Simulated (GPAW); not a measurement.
# O K ELNES/XANES of BaBiO3 (R32) from DFT

What does one-electron theory with a core hole give for the O K edge of BaBiO3 (R32)?

Calculated with GPAW 26.7.0; X-ray absorption from dipole matrix elements to empty bands, plane-wave PAW LDA, without spin-orbit coupling.

## (1) The starting structure

It takes space group R32 (No. 155, trigonal). The conventional cell has a = 6.278 Å, b = 6.278 Å, c = 7.674 Å, α = 90.00°, β = 90.00°, γ = 120.00°. Nearest to Bi lie 6 O at 2.22 Å. Nearest to Ba lie 12 O at 3.07 to 3.21 Å. Nearest to O lie 2 Bi at 2.22 Å and 4 Ba at 3.07 to 3.21 Å. Farther neighbours and most contacts between anions are not listed.

## (2) The field without a hole

A plain self-consistent run shows whether there is a gap, which decides the set-up of the core-hole run.

scf.py

```python
import numpy as np
from ase import Atoms
from ase.parallel import parprint, paropen
from gpaw import GPAW, PW, FermiDirac, Mixer, MixerDif, setup_paths
from gpaw.test import gen
setup_paths.insert(0, '.')
gen('O', name='nch1s', xcname='LDA', corehole=(1, 0, 0), write_xml=True)
from gpaw.mpi import world
world.barrier()

atoms = Atoms('BiBaO3',
    cell=[[3.13907567, 1.81234619, 2.55810659],
     [-3.13907567, 1.81234619, 2.55810659],
     [0, -3.62469237, 2.55810659]],
    scaled_positions=[[0, 0, 0],
     [0.5, 0.5, 0.5],
     [0.010859, 0.5, 0.989141],
     [0.989141, 0.010859, 0.5],
     [0.5, 0.989141, 0.010859]],
    pbc=True)
atoms.calc = calc = GPAW(legacy_gpaw=True, mode=PW(500, force_complex_dtype=True), xc='LDA', setups={2: 'nch1s'},
    kpts={'size': (6, 6, 6), 'gamma': True}, occupations=FermiDirac(0.05),
    charge=0, mixer=Mixer(0.1, 5, 50), maxiter=150,
    convergence={'density': 0.0001, 'eigenstates': 1e-6}, txt='scf.txt')
energy = atoms.get_potential_energy() + calc.get_reference_energy()
ef = calc.get_fermi_level()
out = dict(energy=energy, fermi=ef, forces=atoms.get_forces().tolist())
parprint(f'all-electron energy {energy:.4f} eV, Fermi level {ef:.4f} eV')
ev = np.array([[calc.get_eigenvalues(k, s) for k in range(len(calc.get_ibz_k_points()))] for s in range(calc.get_number_of_spins())])
out['homo'], out['lumo'], out['counts'] = ev[ev < ef].max(), ev[ev > ef].min(), sorted(set((ev < ef).sum((0, 2)).tolist()))
out['filled'] = (ev[:, 0] < ef).sum(1).tolist()
import json
with paropen('out.json', 'w') as f:
    json.dump(out, f)
```

Launch:

```bash
OMP_NUM_THREADS=1 mpirun -n 4 gpaw python scf.py
```

Numbers of over 12 decimals in the logs are rounded to 6 here.

The log of the run:

```text
Input parameters:
  convergence: {density: 0.0001,
                eigenstates: 1e-06}
  kpts: {gamma: True,
         size: (6, 6, 6)}
  maxiter: 150
  mixer: {backend: pulay,
          beta: 0.1,
          method: separate,
          nmaxold: 5,
          weight: 50}
  mode: {ecut: 500.0,
         force_complex_dtype: True,
         name: pw}
  occupations: {fixmagmom: False,
                name: fermi-dirac,
                width: 0.05}
  setups: {2: nch1s}

Initialize ...

[... PAW data sets ...]

Reference energy: -811729.845432  # eV

Spin-paired calculation

[... convergence settings ...]
Symmetries present (total): 1
  [... symmetry matrices ...]

216 k-points: 6 x 6 x 6 Monkhorst-Pack grid + [1/12,1/12,1/12]
112 k-points in the irreducible part of the Brillouin zone
       k-points in crystal coordinates                weights
   0:     0.00000000    0.00000000    0.00000000          1/216
   1:     0.00000000    0.00000000    0.16666667          2/216
   2:     0.00000000    0.00000000    0.33333333          2/216
   3:     0.00000000    0.00000000    0.50000000          1/216
   4:     0.00000000    0.16666667   -0.33333333          2/216
   5:     0.00000000    0.16666667   -0.16666667          2/216
   6:     0.00000000    0.16666667    0.00000000          2/216
   7:     0.00000000    0.16666667    0.16666667          2/216
   8:     0.00000000    0.16666667    0.33333333          2/216
   9:     0.00000000    0.16666667    0.50000000          2/216
          ...
 111:     0.50000000    0.50000000    0.50000000          1/216

Wave functions: Plane wave expansion
  Cutoff energy: 500.000 eV
  Number of coefficients (min, max): 2192, 2272
  Pulay-stress correction: 0.000000 eV/Ang^3 (de/decut=0.000000)
  Using FFTW library
  Wavefunction extrapolation:
    Improved wavefunction reuse through dual PAW basis

Occupation numbers: Fermi-Dirac:
  width: 0.0500  # eV

Eigensolver
   Davidson(niter=2)

Densities:
  Coarse grid: 24*24*24 grid
  Fine grid: 48*48*48 grid
  Total Charge: 0.000000

Density mixing:
  Method: separate
  Backend: pulay
  Linear mixing parameter: 0.1
  old densities: 5
  Width of damping distribution: 1.1
  Damping of long wavelength oscillations: 50

[... Hamiltonian set-up ...]
Number of atoms: 5
Number of atomic orbitals: 26
Number of bands in calculation: 26
Number of valence electrons: 43
Bands to converge: occupied

... initialized

Initializing position-dependent things.

Density initialized from atomic densities
Creating initial wave functions:
  26 bands from LCAO basis set

           O

             Ba     O
       O

             Bi

Atomic positions and initial magnetic moments

Positions:
   0 Bi     0.000000    0.000000    0.000000    ( 0.0000,  0.0000,  0.0000)
   1 Ba     0.000000    0.000000    3.837160    ( 0.0000,  0.0000,  0.0000)
   2 O     -1.535451   -2.659478    3.837160    ( 0.0000,  0.0000,  0.0000)
   3 O      3.070901    0.000000    3.837160    ( 0.0000,  0.0000,  0.0000)
   4 O     -1.535451    2.659478    3.837160    ( 0.0000,  0.0000,  0.0000)

Unit cell:
           periodic     x           y           z      points  spacing
  1. axis:    yes    3.139076    1.812346    2.558107    24     0.1849
  2. axis:    yes   -3.139076    1.812346    2.558107    24     0.1849
  3. axis:    yes    0.000000   -3.624692    2.558107    24     0.1849

  Lengths:   4.436474   4.436474   4.436474
  Angles:   90.073614  90.073614  90.073614

Effective grid spacing dv^(1/3) = 0.1849

iter:   1   -36.696220
iter:   2   -34.909301   -0.77  -0.95
iter:   3   -33.525230   -0.87  -1.08
iter:   4   -33.492172   -1.38  -1.40
iter:   5   -33.411230   -2.32  -1.82
iter:   6   -33.413613   -3.22  -2.48
iter:   7   -33.410278c  -3.51  -2.50
iter:   8   -33.411734c  -3.90  -2.87
iter:   9   -33.410359c  -4.46  -2.71
iter:  10   -33.410052c  -4.36  -3.00
iter:  11   -33.410046c  -5.94  -3.71
iter:  12   -33.410099c  -5.25  -3.76
iter:  13   -33.410041c  -5.64  -3.41
iter:  14   -33.410040c  -6.16c -3.98
iter:  15   -33.410048c  -6.46c -4.40c

Converged after 15 iterations.

Dipole moment: (-0.000000, 0.000000, 0.000000) |e|*Ang

Energy contributions relative to reference atoms: (reference = -811729.845432)

Kinetic:        +30.582047
Potential:      -27.055037
External:        +0.000000
XC:             -35.083585
Entropy (-ST):   -0.012700
Local:           -1.847123
SIC:             +0.000000
--------------------------
Free energy:    -33.416398
Extrapolated:   -33.410048

Showing only first 2 kpts
 Kpt  Band  Eigenvalues  Occupancy
  0    19      4.86251    2.00000
  0    20      4.86251    2.00000
  0    21      4.88927    2.00000
  0    22      9.90230    0.00000

  1    19      4.80568    2.00000
  1    20      4.82782    2.00000
  1    21      4.92993    2.00000
  1    22     10.23146    0.00000

Fermi level: 6.79650

No gap
No difference between direct/indirect transitions

Forces in eV/Ang:
  0 Bi   -0.00000   -0.00000    0.00000
  1 Ba    0.00000    0.00000   -0.00000
  2 O    -0.04307   -0.07461   -0.00000
  3 O     0.08615    0.00000    0.00000
  4 O    -0.04307    0.07461    0.00000
Scalar-relativistic atomic LDA calculation for O (Oxygen, Z=8)
Core hole in 1s state (1s occupation: 2.0)
300 radial gridpoints.
|------------------------------------------------|
|------------------------------------------------|
[... the atom generator's iteration count ...]

Energy contributions:
-------------------------
Kinetic:      +74.266897
XC:            -7.772280
Potential:   -141.018865
-------------------------
Total:        -74.524248

state      eigenvalue         ekin         rmax
-----------------------------------------------
1s^2.0 :   -18.772897    28.821965        0.130
2s^2.0 :    -0.872866     3.204810        0.874
2p^4.0 :    -0.337925     2.553337        0.813
-----------------------------------------------
(units: Bohr and Hartree)

Generating PAW setup
Kinetic energy of the core from tauc = 57.689706
Cutoffs:
rc(s)=1.300
rc(p)=1.130
rc(d)=1.170
rc(vbar)=1.300
rc(comp)=1.260
rc(nct)=1.300

Kinetic energy of the core states: 57.643930
Charge: 0.0
Core electrons: 2.0
Valence electrons: 6.0
Pseudo-core charge: 0.000776
Shape function alpha=6.299
Pseudo-electron charge 5.666261
state    eigenvalue         norm
--------------------------------
2s(2) :    -0.872866     1.079797
*s    :     0.127134
2p(4) :    -0.337925     0.876472
*p    :     0.662075
*d    :     0.000000
--------------------------------

Diagonalizing with gridspacing h=0.050

state   all-electron     PAW
-------------------------------
2s:      -0.872866    -0.873954
2p:      -0.337925    -0.341740
*d:                    0.050276
*f:                    0.077289
-------------------------------
all-electron energy -811763.2555 eV, Fermi level 6.7965 eV
```

Elapsed: 23 s, on 4 MPI ranks of Intel Xeon Platinum 8488C (Sapphire Rapids), shared host; peak memory 0.24 GiB; 92 s of CPU time.

The mesh shows no gap, so the system is treated as a metal and the core electron is put at the Fermi level (neutral cell).

## (3) Spectrum without a core hole, O atom 3

This cheap baseline ignores the attraction of the hole: it shows the absorber's empty states as they are in the ground state. The data set with a hole of occupation 0 only carries the core orbital.

The absorber has 2 Bi at 2.22 Å (linear, site symmetry 2).

xas.py

```python
import numpy as np
from ase import Atoms
from ase.parallel import parprint, paropen
from gpaw import GPAW, PW, FermiDirac, Mixer, MixerDif, setup_paths
from gpaw.test import gen
setup_paths.insert(0, '.')
gen('O', name='nch1s', xcname='LDA', corehole=(1, 0, 0), write_xml=True)
from gpaw.mpi import world
world.barrier()

atoms = Atoms('BiBaO3',
    cell=[[3.13907567, 1.81234619, 2.55810659],
     [-3.13907567, 1.81234619, 2.55810659],
     [0, -3.62469237, 2.55810659]],
    scaled_positions=[[0, 0, 0],
     [0.5, 0.5, 0.5],
     [0.010859, 0.5, 0.989141],
     [0.989141, 0.010859, 0.5],
     [0.5, 0.989141, 0.010859]],
    pbc=True)
atoms.calc = calc = GPAW(legacy_gpaw=True, mode=PW(500, force_complex_dtype=True), xc='LDA', setups={2: 'nch1s'},
    kpts={'size': (8, 8, 8), 'gamma': True}, occupations=FermiDirac(0.1),
    charge=0, mixer=Mixer(0.1, 5, 50), maxiter=150,
    convergence={'density': 0.0001, 'eigenstates': 1e-6}, txt='scf.txt')
energy = atoms.get_potential_energy() + calc.get_reference_energy()
ef = calc.get_fermi_level()
out = dict(energy=energy, fermi=ef, forces=atoms.get_forces().tolist())
parprint(f'all-electron energy {energy:.4f} eV, Fermi level {ef:.4f} eV')
ev = np.array([[calc.get_eigenvalues(k, s) for k in range(len(calc.get_ibz_k_points()))] for s in range(calc.get_number_of_spins())])
out['homo'], out['lumo'], out['counts'] = ev[ev < ef].max(), ev[ev > ef].min(), sorted(set((ev < ef).sum((0, 2)).tolist()))
out['filled'] = (ev[:, 0] < ef).sum(1).tolist()

from ase.units import Ha
from gpaw.xas import dipole_matrix_elements
nb = int(calc.get_number_of_electrons() / 2) + 55
top, nb = nb, nb + 8 + nb // 12
nscf = calc.fixed_density(kpts={'size': (5, 5, 5), 'gamma': True}, nbands=nb,
    convergence={'bands': top, 'eigenstates': 5e-3}, maxiter=60, txt='nscf.txt')
cell = atoms.cell.array
ops = [cell.T @ U.T @ np.linalg.inv(cell.T) for U in nscf.wfs.kd.symmetry.op_scc]
E = np.arange(-25, 34, 0.1)
fwhm = np.interp(E, [4, 25], [0.9, 3.5])
Y, X, zero, highest = 0, 0, 1e9, 1e9
for spin in range(nscf.get_number_of_spins()):
    wfs = nscf.wfs
    mine = wfs.bd.get_slice()  # this rank's bands
    A = dipole_matrix_elements(wfs.setups[2])
    eps = np.zeros((wfs.kd.nibzkpts, nb))
    d = np.zeros((3, A.shape[1], wfs.kd.nibzkpts, nb), complex)
    for kpt in wfs.kpt_u:
        if kpt.s == spin and 2 in kpt.P_ani:
            eps[kpt.k, mine] = kpt.eps_n * Ha
            d[:, :, kpt.k, mine] = (kpt.weight * wfs.nspins / 2) ** 0.5 * np.inner(A, kpt.P_ani[2])
    world.sum(eps)
    world.sum(d)
    T = np.einsum('amkn,bmkn->abkn', d, d.conj()).real
    T = sum(np.einsum('ai,ijkn,bj->abkn', R, T, R) for R in ops) / len(ops)
    empty = eps > ef
    zero, highest = min(zero, eps[empty].min()), min(highest, eps[:, top - 1].min())
    lines = [(eps, T, empty)] if spin == 0 else lines + [(eps, T, empty)]
for eps, T, empty in lines:
    f = np.einsum('aakn->akn', T).reshape(3, -1)
    x = eps.ravel() - zero
    w = np.interp(x, E, fwhm) / 2.35482
    g = np.exp(-0.5 * ((E[:, None] - x) / w) ** 2) / (w * (2 * np.pi) ** 0.5)
    Y = Y + (f * empty.ravel()) @ g.T
    X = X + (f * ~empty.ravel()) @ g.T
out.update(E=E.round(2).tolist(), xas=Y.tolist(), xes=X.tolist(), zero=zero, valid=highest - zero, nk=len(eps), nb=nb)
for i in range(0, len(E), 10):
    parprint(f'{E[i]:7.2f}', *(f'{v:10.3e}' for v in Y[:, i]))
import json
with paropen('out.json', 'w') as f:
    json.dump(out, f)
```

Launch:

```bash
OMP_NUM_THREADS=1 mpirun -n 4 gpaw python xas.py
```

The log of the run:

```text
Input parameters:
  convergence: {density: 0.0001,
                eigenstates: 1e-06}
  kpts: {gamma: True,
         size: (8, 8, 8)}
  maxiter: 150
  mixer: {backend: pulay,
          beta: 0.1,
          method: separate,
          nmaxold: 5,
          weight: 50}
  mode: {ecut: 500.0,
         force_complex_dtype: True,
         name: pw}
  occupations: {fixmagmom: False,
                name: fermi-dirac,
[...]
*p    :     0.662075
*d    :     0.000000
--------------------------------

Diagonalizing with gridspacing h=0.050

state   all-electron     PAW
-------------------------------
2s:      -0.872866    -0.873954
2p:      -0.337925    -0.341740
*d:                    0.050276
*f:                    0.077289
-------------------------------
all-electron energy -811763.2621 eV, Fermi level 6.7709 eV
[...]
32.00  6.657e-05  6.734e-05  6.690e-05
  33.00  6.920e-05  7.761e-05  7.413e-05
[key lines of the parts left out:]
Converged after 14 iterations.
Dipole moment: (-0.000000, 0.000000, 0.000000) |e|*Ang
Free energy:    -33.430019
Fermi level: 6.77092
```

It took 68 s on 4 MPI ranks; peak memory 0.43 GiB.

The O K spectrum, O atom 3, no core hole (energy from the lowest empty level; intensity scaled to a mean of 1 over the first 20 eV; polarised curves are means over the symmetry-equivalent atoms):

```csv
E (eV),isotropic,ε ⊥ c,ε ∥ c
-2.0,0.00,0.00,0.00
-1.0,0.03,0.03,0.03
0.0,1.19,1.19,1.18
1.0,0.17,0.17,0.16
2.0,0.12,0.12,0.12
3.0,1.06,1.07,1.05
4.0,1.97,1.97,1.96
5.0,2.83,2.85,2.79
6.0,2.13,2.12,2.15
7.0,2.03,2.03,2.03
8.0,1.07,1.07,1.07
9.0,0.69,0.70,0.69
10.0,0.99,0.99,0.99
11.0,0.87,0.87,0.87
12.0,0.56,0.56,0.56
13.0,0.59,0.58,0.60
14.0,0.85,0.84,0.86
15.0,0.89,0.89,0.91
16.0,0.69,0.69,0.70
17.0,0.52,0.52,0.53
18.0,0.52,0.52,0.52
19.0,0.57,0.57,0.57
20.0,0.59,0.59,0.59
21.0,0.61,0.62,0.61
22.0,0.67,0.68,0.67
23.0,0.76,0.77,0.76
24.0,0.90,0.91,0.90
25.0,1.10,1.11,1.09
26.0,1.27,1.28,1.25
27.0,1.29,1.30,1.27
28.0,1.14,1.14,1.12
29.0,0.91,0.91,0.90
30.0,0.75,0.75,0.75
31.0,0.73,0.73,0.73
```

Main maxima below 24 eV (height): 0.1 eV (1.22), 5.1 eV (2.84), 7.0 eV (2.03), 10.1 eV (0.99) and 14.6 eV (0.92). A K edge sees empty p states on the absorber.

The same matrix elements for filled bands give the O K emission of O atom 3 (ground-state approximation; energy from the lowest empty level, largest value 1):

```csv
E (eV),emission
-24.00,0.00
-23.25,0.00
-22.50,0.00
-21.75,0.00
-21.00,0.00
-20.25,0.00
-19.50,0.00
-18.75,0.00
-18.00,0.00
-17.25,0.00
-16.50,0.00
-15.75,0.00
-15.00,0.00
-14.25,0.00
-13.50,0.00
-12.75,0.01
-12.00,0.01
-11.25,0.02
-10.50,0.02
-9.75,0.01
-9.00,0.01
-8.25,0.00
-7.50,0.00
-6.75,0.09
-6.00,0.11
-5.25,0.18
-4.50,0.22
-3.75,0.57
-3.00,1.00
-2.25,0.52
-1.50,0.08
-0.75,0.10
0.00,0.01
0.75,0.00
1.50,0.00
2.25,0.00
3.00,0.00
```

Emission maxima: -3.0 eV (1.00).

## (4) Reference energy of the supercell

The photon energy needs a difference of total energies, so the cell and mesh of the coming hole run are first run without a hole.

Changes to scf.py since step 2:

```diff
@@ -10,14 +10,19 @@
 
-atoms = Atoms('BiBaO3',
-    cell=[[3.13907567, 1.81234619, 2.55810659],
-     [-3.13907567, 1.81234619, 2.55810659],
-     [0, -3.62469237, 2.55810659]],
+atoms = Atoms('Bi2Ba2O6',
+    cell=[[3.13907567, -1.81234618, 5.11621318],
+     [-3.13907567, -1.81234618, 5.11621318],
+     [0, -3.62469237, -5.11621318]],
     scaled_positions=[[0, 0, 0],
      [0.5, 0.5, 0.5],
-     [0.010859, 0.5, 0.989141],
-     [0.989141, 0.010859, 0.5],
-     [0.5, 0.989141, 0.010859]],
+     [0.25, 0.25, 0.75],
+     [0.75, 0.75, 0.25],
+     [0.25, 0.739141, 0.239141],
+     [0.75, 0.239141, 0.739141],
+     [0.739141, 0.760859, 0.75],
+     [0.239141, 0.260859, 0.25],
+     [0.760859, 0.25, 0.260859],
+     [0.260859, 0.75, 0.760859]],
     pbc=True)
-atoms.calc = calc = GPAW(legacy_gpaw=True, mode=PW(500, force_complex_dtype=True), xc='LDA', setups={2: 'nch1s'},
-    kpts={'size': (6, 6, 6), 'gamma': True}, occupations=FermiDirac(0.05),
+atoms.calc = calc = GPAW(legacy_gpaw=True, mode=PW(500, force_complex_dtype=True), xc='LDA', setups={4: 'nch1s'},
+    kpts={'size': (3, 3, 3), 'gamma': True}, occupations=FermiDirac(0.1),
     charge=0, mixer=Mixer(0.1, 5, 50), maxiter=150,
```

Launch:

```bash
OMP_NUM_THREADS=1 mpirun -n 4 gpaw python scf.py
```

The log of the run:

```text
Input parameters:
  convergence: {density: 0.0001,
                eigenstates: 1e-06}
  kpts: {gamma: True,
         size: (3, 3, 3)}
  maxiter: 150
  mixer: {backend: pulay,
          beta: 0.1,
          method: separate,
          nmaxold: 5,
          weight: 50}
  mode: {ecut: 500.0,
         force_complex_dtype: True,
         name: pw}
  occupations: {fixmagmom: False,
                name: fermi-dirac,
[...]
2s(2) :    -0.872866     1.079797
*s    :     0.127134
2p(4) :    -0.337925     0.876472
*p    :     0.662075
*d    :     0.000000
--------------------------------

Diagonalizing with gridspacing h=0.050

state   all-electron     PAW
-------------------------------
2s:      -0.872866    -0.873954
2p:      -0.337925    -0.341740
*d:                    0.050276
*f:                    0.077289
-------------------------------
all-electron energy -1623526.4003 eV, Fermi level 6.8801 eV
[key lines of the parts left out:]
Converged after 14 iterations.
Dipole moment: (0.000000, 0.000000, 0.000000) |e|*Ang
Free energy:    -66.751928
Fermi level: 6.88007
```

Run time: 22 s. Hardware: 4 MPI ranks; peak memory 0.28 GiB.

Reference energy: -1623526.400 eV with the cores included.

(Part 1 of 3 ends here.)

[Banner, clock and machine lines of the logs are left out without a mark of their own.]

[Logs are printed without paths, hosts, clocks, repeated set-up lines and the standing remarks that a program may print on its own settings, such as how far it seeks lower states.]

[Hosts, paths, dates, database ids (printed as entryN), source tags and the programs' standing remarks are cut or masked in the printed files.]

[Lists of maxima count a maximum above −3 eV only where it reaches 4 % of the highest in the window and stands out from its surroundings by 2 % of it (1.5 % where it reaches 55 %); shoulders and weaker maxima are passed over, and of the rest the first, up to two pre-edge ones and the few strongest are named.]
